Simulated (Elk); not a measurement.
# Mn3Pd: magnetism against strain along c

How does strain along c change the magnetic state of Mn3Pd?

Main program and level: Elk 11.2.3 (patched build); PBE; all-electron APW+lo, Dirac cores, scalar-relativistic bands.

**1. Set-up**

Symmetry: Pm-3m, No. 221, cubic system. The conventional cell has a = 3.856 Å, b = 3.856 Å, c = 3.856 Å, α = 90.00°, β = 90.00°, γ = 90.00°. Nearest to Mn lie 8 Mn at 2.73 Å and 4 Pd at 2.73 Å. Pd has 12 Mn at 2.73 Å nearest. invented: Ni3Pt (Pm-3m) with Pd for Pt, Mn for Ni. Farther neighbours are not listed.

The cell is a made-up one and need not be a known phase.

**2. Factor 0.94, start ferro +++**

The series opens at one end, with each start in turn.

Lengths along c scale by the factor. Atoms keep their fractional places. The sphere radii are fixed at values that fit the tightest cell, so that all points share one basis rule.

The last three numbers of an atom's line are a seed field in its sphere. It points against the wanted moment and shrinks by the factor reducebf each loop.

Contents of elk.in:

```
! muffin-tin radii typed in the species files (bohr): Pd 2.5641, Mn 2.3669
tasks
  0

xctype
  20

rgkmax
  7.0

nempty
  12

swidth
  0.005

reducebf
  0.5

epsengy
  1e-05

maxscl
  100

lmaxi
  3

spincore
  .true.

spinpol
  .true.

sppath
  './'

avec
  7.28764376194 0.00000000000 0.00000000000
  0.00000000000 7.28764376194 0.00000000000
  0.00000000000 0.00000000000 6.85038513623

atoms
  2
  'Mn.in'
  3
  0.5000000000 0.0000000000 0.5000000000   0.000000 0.000000 -0.175000
  0.0000000000 0.5000000000 0.5000000000   0.000000 0.000000 -0.175000
  0.5000000000 0.5000000000 0.0000000000   0.000000 0.000000 -0.175000
  'Pd.in'
  1
  0.0000000000 0.0000000000 0.0000000000   0.000000 0.000000 0.000000

ngridk
  6 6 6
```

Started as:

```console
> OMP_NUM_THREADS=4 elk
```

Numbers of over 12 decimals in the logs are rounded to 6 here.

The log of the run:

```text
┌─────────────────────────┐
│ Elk code version 11.2.3 │
└─────────────────────────┘

All units are atomic (Hartree, Bohr, etc.)

┌─────────────────────────────────────────────────┐
│ Ground-state run starting from atomic densities │
└─────────────────────────────────────────────────┘

Lattice vectors :
   7.287643762       0.000000000       0.000000000
   0.000000000       7.287643762       0.000000000
   0.000000000       0.000000000       6.850385136

Species : 1 (Mn)
 muffin-tin radius :    2.366900000
 atomic positions (lattice), magnetic fields (Cartesian) :
  1 :   0.50000000  0.00000000  0.50000000    0.00000000  0.00000000 -0.17500000
  2 :   0.00000000  0.50000000  0.50000000    0.00000000  0.00000000 -0.17500000
  3 :   0.50000000  0.50000000  0.00000000    0.00000000  0.00000000 -0.17500000

Species : 2 (Pd)
 muffin-tin radius :    2.564100000
 atomic positions (lattice), magnetic fields (Cartesian) :
  1 :   0.00000000  0.00000000  0.00000000    0.00000000  0.00000000  0.00000000

Total number of atoms per unit cell :    4
Total muffin-tin volume :    237.2430527
 ratio of muffin-tin to unit cell volume :   0.6520850519

Spin treatment :
 spin-polarised
 spin-polarised core states
 global magnetic field (Cartesian) :    0.000000000       0.000000000       0.000000000
 collinear magnetisation in z-direction

Number of Bravais lattice symmetries :   16
Number of crystal symmetries         :   16
Crystal has inversion symmetry
Real symmetric eigensolver will be used

k-point grid :      6     6     6
k-point offset :    0.000000000       0.000000000       0.000000000
k-point set is reduced with full crystal symmetry group
Total number of k-points :       40

Muffin-tin radius times maximum |G+k| :    7.000000000
 using average radius
Maximum |G+k| for APW functions       :    2.897111166
Maximum (1/2)|G+k|²                   :    4.196626555
Maximum |G| for potential and density :    12.00000000
Constant for pseudocharge density :    8
 order of it for each species :   15  15
 order of it for pair densities of each species (exact exchange by exxq0 0: 15) :    9  11
Radial integration step length :    1

G-vector grid sizes :     28    28    27
Number of G-vectors :    10571

Maximum angular momentum used for
 APW functions            :    8
 outer part of muffin-tin :    6

Number of empty states         :     48
Total number of valence states :    160
Total number of core states    :     58

Third-order local-orbitals added for an l without core states : T
Total number of local-orbitals :     87

Exchange-correlation functional :     20     0     0
 Perdew-Burke-Ernzerhof, Phys. Rev. Lett. 77, 3865 (1996)
 gradient requirement :    1
 generalised gradient approximation (GGA)

Smearing type :    3
 Fermi-Dirac
Smearing width :   0.5000000000E-02
Effective electronic temperature (K) :    1578.875124

Mixing type :    3
 Broyden mixing, J. Phys. A: Math. Gen. 17, L317 (1984)

Kohn-Sham potential initialised from atomic data

┌──────────────────────────────┐
│ Self-consistent loop started │
└──────────────────────────────┘

[... earlier loops left out ...]

┌──────────────────┐
│ Loop number : 48 │
└──────────────────┘

[key lines of the parts left out:]
total energy                :     -8522.9777500666
```

It took 7.5 min on 4 threads of Arm Neoverse V1, shared host; peak memory 0.53 GiB.

The run was cut off at its time limit.

It was cut off while still iterating. More time helps where the residual falls; where it has stalled, the mixing must change.

After 47 loops the RMS change of the potential stands at 2e-04 Ha, and it does not fall steadily.

**3. Factor 0.94, start ferri ++-**

Edit elk.in of step 2 so:

```diff
@@ -48,3 +48,3 @@
   0.0000000000 0.5000000000 0.5000000000   0.000000 0.000000 -0.175000
-  0.5000000000 0.5000000000 0.0000000000   0.000000 0.000000 -0.175000
+  0.5000000000 0.5000000000 0.0000000000   0.000000 0.000000 0.175000
   'Pd.in'
```

Started as:

```console
> OMP_NUM_THREADS=4 elk
```

The log of the run:

```text
┌─────────────────────────┐
│ Elk code version 11.2.3 │
└─────────────────────────┘

All units are atomic (Hartree, Bohr, etc.)

┌─────────────────────────────────────────────────┐
│ Ground-state run starting from atomic densities │
└─────────────────────────────────────────────────┘

Lattice vectors :
   7.287643762       0.000000000       0.000000000
   0.000000000       7.287643762       0.000000000
   0.000000000       0.000000000       6.850385136

Species : 1 (Mn)
 muffin-tin radius :    2.366900000
[...]
total calculated charge     :    120.9991412
 total charge                :    121.0000000
 error                       :   0.8587768625E-03

Moments :
 interstitial                :   0.5363771222E-01
 muffin-tins
  species : 1 (Mn)
   atom 1                    :    2.974200895
   atom 2                    :    2.974200895
   atom 3                    :   -3.291115954
  species : 2 (Pd)
   atom 1                    :   0.1523957636
 total in muffin-tins        :    2.809681599
 total moment                :    2.863319311

┌──────────────────────────────┐
│ Self-consistent loop stopped │
└──────────────────────────────┘

Wrote STATE.OUT

[key lines of the parts left out:]
total energy                :     -8523.0067354834
```

The job ended after 4.8 min (4 threads; peak memory 0.53 GiB; 19 min of CPU time).

Spin moment in the muffin-tin sphere by atom:

```
atom  spin moment in the muffin-tin sphere (μB)
 Mn1                                       2.97
 Mn2                                       2.97
 Mn3                                      -3.29
 Pd4                                       0.15
```

Numbers from this step:

```
density of states at the Fermi level : 3.582 states/eV/cell
moment between the spheres           : 0.05364 μB
magnetization                        : 2.863 μB
final state                          : ferrimagnetic
```

**4. Factor 0.94, start no spin polarisation**

Contents of elk.in:

```
! muffin-tin radii typed in the species files (bohr): Pd 2.5641, Mn 2.3669
tasks
  0

xctype
  20

rgkmax
  7.0

nempty
  12

swidth
  0.005

epsengy
  1e-05

maxscl
  100

lmaxi
  3

spincore
  .true.

sppath
  './'

avec
  7.28764376194 0.00000000000 0.00000000000
  0.00000000000 7.28764376194 0.00000000000
  0.00000000000 0.00000000000 6.85038513623

atoms
  2
  'Mn.in'
  3
  0.5000000000 0.0000000000 0.5000000000   0.000000 0.000000 0.000000
  0.0000000000 0.5000000000 0.5000000000   0.000000 0.000000 0.000000
  0.5000000000 0.5000000000 0.0000000000   0.000000 0.000000 0.000000
  'Pd.in'
  1
  0.0000000000 0.0000000000 0.0000000000   0.000000 0.000000 0.000000

ngridk
  6 6 6
```

Started as:

```console
> OMP_NUM_THREADS=4 elk
```

The log of the run:

```text
┌─────────────────────────┐
│ Elk code version 11.2.3 │
└─────────────────────────┘

All units are atomic (Hartree, Bohr, etc.)

┌─────────────────────────────────────────────────┐
│ Ground-state run starting from atomic densities │
└─────────────────────────────────────────────────┘

Lattice vectors :
   7.287643762       0.000000000       0.000000000
   0.000000000       7.287643762       0.000000000
   0.000000000       0.000000000       6.850385136

Species : 1 (Mn)
 muffin-tin radius :    2.366900000
[...]
total charge                :    121.0000000
 error                       :   0.8888013428E-03

Moments :
 interstitial                :  -0.5613675758E-13
 muffin-tins
  species : 1 (Mn)
   atom 1                    :  -0.3175682256E-11
   atom 2                    :  -0.3175682256E-11
   atom 3                    :   0.5479774245E-11
  species : 2 (Pd)
   atom 1                    :  -0.1687340720E-12
 total in muffin-tins        :  -0.1040324340E-11
 total moment                :  -0.1096461097E-11

┌──────────────────────────────┐
│ Self-consistent loop stopped │
└──────────────────────────────┘

Wrote STATE.OUT

[key lines of the parts left out:]
total energy                :     -8522.9554907631
```

It took 3.6 min on 4 threads; peak memory 0.55 GiB.

Numbers from this step:

```
final state : non-magnetic
```

**5. Factor 1.06, start ferro +++**

The other end of the series.

Contents of elk.in:

```
! muffin-tin radii typed in the species files (bohr): Pd 2.5641, Mn 2.3669
tasks
  0

xctype
  20

rgkmax
  7.0

nempty
  12

swidth
  0.005

reducebf
  0.5

epsengy
  1e-05

maxscl
  100

lmaxi
  3

spincore
  .true.

spinpol
  .true.

sppath
  './'

avec
  7.28764376194 0.00000000000 0.00000000000
  0.00000000000 7.28764376194 0.00000000000
  0.00000000000 0.00000000000 7.72490238766

atoms
  2
  'Mn.in'
  3
  0.5000000000 0.0000000000 0.5000000000   0.000000 0.000000 -0.175000
  0.0000000000 0.5000000000 0.5000000000   0.000000 0.000000 -0.175000
  0.5000000000 0.5000000000 0.0000000000   0.000000 0.000000 -0.175000
  'Pd.in'
  1
  0.0000000000 0.0000000000 0.0000000000   0.000000 0.000000 0.000000

ngridk
  6 6 6
```

Started as:

```console
> OMP_NUM_THREADS=4 elk
```

The log of the run:

```text
┌─────────────────────────┐
│ Elk code version 11.2.3 │
└─────────────────────────┘

All units are atomic (Hartree, Bohr, etc.)

┌─────────────────────────────────────────────────┐
│ Ground-state run starting from atomic densities │
└─────────────────────────────────────────────────┘

Lattice vectors :
   7.287643762       0.000000000       0.000000000
   0.000000000       7.287643762       0.000000000
   0.000000000       0.000000000       7.724902388

Species : 1 (Mn)
 muffin-tin radius :    2.366900000
[...]
total calculated charge     :    120.9995211
 total charge                :    121.0000000
 error                       :   0.4788679802E-03

Moments :
 interstitial                :   0.5125051476E-01
 muffin-tins
  species : 1 (Mn)
   atom 1                    :    3.316511034
   atom 2                    :    3.316511034
   atom 3                    :   -3.738853921
  species : 2 (Pd)
   atom 1                    :   0.1261887583E-01
 total in muffin-tins        :    2.906787022
 total moment                :    2.958037537

┌──────────────────────────────┐
│ Self-consistent loop stopped │
└──────────────────────────────┘

Wrote STATE.OUT

[key lines of the parts left out:]
total energy                :     -8522.9963460711
```

Run time: 5.2 min. Hardware: 4 threads; peak memory 0.51 GiB.

Numbers from this step:

```
density of states at the Fermi level : 3.310 states/eV/cell
moment between the spheres           : 0.05125 μB
magnetization                        : 2.958 μB
final state                          : ferrimagnetic
largest moment                       : 3.739 μB
```

On 1 Mn atom the moment turned against its typed sign.

After 31 cycles the largest moment stands at 3.74 μB.

**6. Another try**

An input with a fault is tried, to see how the program answers.

Edit elk.in of step 2 so:

```diff
@@ -1,2 +1 @@
-! muffin-tin radii typed in the species files (bohr): Pd 2.5641, Mn 2.3669
 tasks
@@ -23,3 +22,3 @@
 maxscl
-  100
+  75
 
@@ -34,2 +33,5 @@
 
+chgexs
+  -3.0
+
 sppath
@@ -40,3 +42,3 @@
   0.00000000000 7.28764376194 0.00000000000
-  0.00000000000 0.00000000000 6.85038513623
+  0.00000000000 0.00000000000 7.28764376194
```

Started as:

```console
> OMP_NUM_THREADS=4 elk
```

The log of the run:

```text
┌─────────────────────────┐
│ Elk code version 11.2.3 │
└─────────────────────────┘

All units are atomic (Hartree, Bohr, etc.)

┌─────────────────────────────────────────────────┐
│ Ground-state run starting from atomic densities │
└─────────────────────────────────────────────────┘

Lattice vectors :
   7.287643762       0.000000000       0.000000000
   0.000000000       7.287643762       0.000000000
   0.000000000       0.000000000       7.287643762

Species : 1 (Mn)
 parameters loaded from : Mn.in
 name : manganese
 nuclear charge    :   -25.00000000
 electronic charge :    25.00000000
 atomic mass :    100145.9370
 muffin-tin radius :    2.400000000
 number of radial points in muffin-tin :    993
 inner part over the whole radius :   0.9953723401E-02
 number on inner part of muffin-tin    :    700
 approximate nuclear radius :   0.7074591925E-04
 number of mesh points to nuclear radius :    330
 atomic positions (lattice), magnetic fields (Cartesian) :
  1 :   0.50000000  0.00000000  0.50000000    0.00000000  0.00000000 -0.17500000
  2 :   0.00000000  0.50000000  0.50000000    0.00000000  0.00000000 -0.17500000
  3 :   0.50000000  0.50000000  0.00000000    0.00000000  0.00000000 -0.17500000

Species : 2 (Pd)
 parameters loaded from : Pd.in
 name : palladium
 nuclear charge    :   -46.00000000
 electronic charge :    46.00000000
 atomic mass :    193991.7927
 muffin-tin radius :    2.600000000
 number of radial points in muffin-tin :    993
 inner part over the whole radius :   0.9945321312E-02
 number on inner part of muffin-tin    :    707
 approximate nuclear radius :   0.8586907259E-04
 number of mesh points to nuclear radius :    353
 atomic positions (lattice), magnetic fields (Cartesian) :
  1 :   0.00000000  0.00000000  0.00000000    0.00000000  0.00000000  0.00000000

Total number of atoms per unit cell :    4
Total muffin-tin volume :    247.3396840
 ratio of muffin-tin to unit cell volume :   0.6390464054

Spin treatment :
 spin-polarised
 spin-polarised core states
 global magnetic field (Cartesian) :    0.000000000       0.000000000       0.000000000
 collinear magnetisation in z-direction

Number of Bravais lattice symmetries :   48
Number of crystal symmetries         :   48
Crystal has inversion symmetry
Real symmetric eigensolver will be used

k-point grid :      6     6     6
k-point offset :    0.000000000       0.000000000       0.000000000
k-point set is reduced with full crystal symmetry group
Total number of k-points :       20

Muffin-tin radius times maximum |G+k| :    7.000000000
 using average radius
Maximum |G+k| for APW functions       :    2.857142857
Maximum (1/2)|G+k|²                   :    4.081632653
Maximum |G| for potential and density :    12.00000000
Constant for pseudocharge density :    8
 order of it for each species :   15  15
 order of it for pair densities of each species (exact exchange by exxq0 0: 15) :    9  11
Radial integration step length :    1

G-vector grid sizes :     28    28    28
Number of G-vectors :    11123

Maximum angular momentum used for
 APW functions            :    8
 outer part of muffin-tin :    6
 inner part of muffin-tin :    3

Number of empty states         :     48
Total number of valence states :    158
Total number of core states    :     58

Third-order local-orbitals added for an l without core states : T
Total number of local-orbitals :     87

Exchange-correlation functional :     20     0     0
 Perdew-Burke-Ernzerhof, Phys. Rev. Lett. 77, 3865 (1996)
 gradient requirement :    1
 generalised gradient approximation (GGA)

Smearing type :    3
 Fermi-Dirac
Smearing width :   0.5000000000E-02
Effective electronic temperature (K) :    1578.875124

Mixing type :    3
 Broyden mixing, J. Phys. A: Math. Gen. 17, L317 (1984)

Kohn-Sham potential initialised from atomic data

┌──────────────────────────────┐
│ Self-consistent loop started │
└──────────────────────────────┘

[... earlier loops left out ...]

┌──────────────────┐
│ Loop number : 24 │
└──────────────────┘

Energies :
 Fermi                       :     0.257054
 sum of occupied eigenvalues :     -5040.0602762989
 electron kinetic            :      8785.5129350081
 core electron kinetic       :      8260.6410072407
 Coulomb                     :     -17010.491834976
 Coulomb potential           :     -13435.575210358
 nuclear-nuclear             :     -1202.5497629455
 electron-nuclear            :     -18221.118370840
 Hartree                     :      2413.1762988096
 Madelung                    :     -10292.185465765
 charged background          :    -0.518764
 xc potential                :     -389.05044560079
 xc effective B-field        :    -0.947555
 external B-field            :      0.000000
 exchange                    :     -294.18232489416
 correlation                 :     -5.649230
 electron entropic           :    -0.77021184987778E-02
 total energy                :     -8524.8181573822
 (external B-field energy excluded from total)

Density of states at Fermi energy :    87.34951391
 (states/Hartree/unit cell)

Estimated indirect band gap :   0.2116966106E-02
 from k-point 10 to k-point 9
Estimated direct band gap   :   0.4894897485E-02
 at k-point 9

Charges :
 core                        :    58.00000000
 valence                     :    60.00000000
 interstitial                :    3.373566554
 muffin-tins (core leakage)
  species : 1 (Mn)
   atom 1                    :    23.28760960     ( -0.2246776667E-06)
   atom 2                    :    23.28760960     ( -0.2246776667E-06)
   atom 3                    :    23.28760960     ( -0.2246776667E-06)
  species : 2 (Pd)
   atom 1                    :    44.76360464     ( -0.6898235192E-06)
 total in muffin-tins        :    114.6264334
 excess                      :   -3.000000000
 total calculated charge     :    117.9992473
 total charge                :    118.0000000
 error                       :   0.7527145564E-03

Moments :
 interstitial                :   0.6332258465
 muffin-tins
  species : 1 (Mn)
   atom 1                    :    4.097927075
   atom 2                    :    4.097927075
   atom 3                    :    4.097927075
  species : 2 (Pd)
   atom 1                    :   0.3568478043
 total in muffin-tins        :    12.65062903
 total moment                :    13.28385487

┌──────────────────────────────┐
│ Self-consistent loop stopped │
└──────────────────────────────┘

Wrote STATE.OUT
```

Run time: 2.2 min. Hardware: 4 threads; peak memory 0.52 GiB.

Convergence was reached, yet the input spoils the result.

The fault in the input: a charge that the cell can't hold.

So large a charge on a small cell changes the count of states beyond sense; doping is a fraction of an electron a cell.

**7. The series**

States, by row:

```
c axis      ferro +++      ferri ++-  no spin polarisation
  0.94              -  ferrimagnetic          non-magnetic
  0.97  ferromagnetic  ferrimagnetic          non-magnetic
     1  ferromagnetic  ferrimagnetic          non-magnetic
  1.03  ferrimagnetic  ferrimagnetic          non-magnetic
  1.06  ferrimagnetic  ferrimagnetic          non-magnetic
```

The largest sphere moment by c axis:

```
c axis (factor)  ferro +++ (μB)  ferri ++- (μB)
         0.9400               -            3.29
         0.9700            3.17            3.43
         1.0000            3.39            3.55
         1.0300            3.65            3.65
         1.0600            3.74            3.74
```

Energy less that of the parallel start against c axis; values in meV a seeded atom:

```
c axis (factor)  ferri ++-  no spin polarisation
         0.9400          -                     -
         0.9700       -366                   180
         1.0000       -345                   284
         1.0300     0.0347                   712
         1.0600     0.0299                   796
```

**8. Summary of results**

```yaml
moment_parallel_start: 3.17 to 3.74 μB
states_met_from_spin_polarised_starts: ferrimagnetic and ferromagnetic
```

In words: The moment of the parallel start goes from 3.17 μB at 0.97 to 3.74 μB at 1.06. The start ferri ++- goes from -366 to 0.0299 meV a seeded atom against the parallel start. The spinless run goes from 180 to 796 meV a seeded atom against the parallel start.

[Logs and program files are shortened in this print: banners, set-up blocks, solver, clock and traceback lines can be left out without a mark of their own.]

[Logs are printed without paths, hosts, clocks, repeated set-up lines and the standing remarks that a program may print on its own settings, such as how far it seeks lower states.]

[Hosts, paths, dates, database ids (printed as entryN), source tags and the programs' standing remarks are cut or masked in the printed files.]

[Where a cell is said to come from a database of computed structures, the database is the Materials Project.]
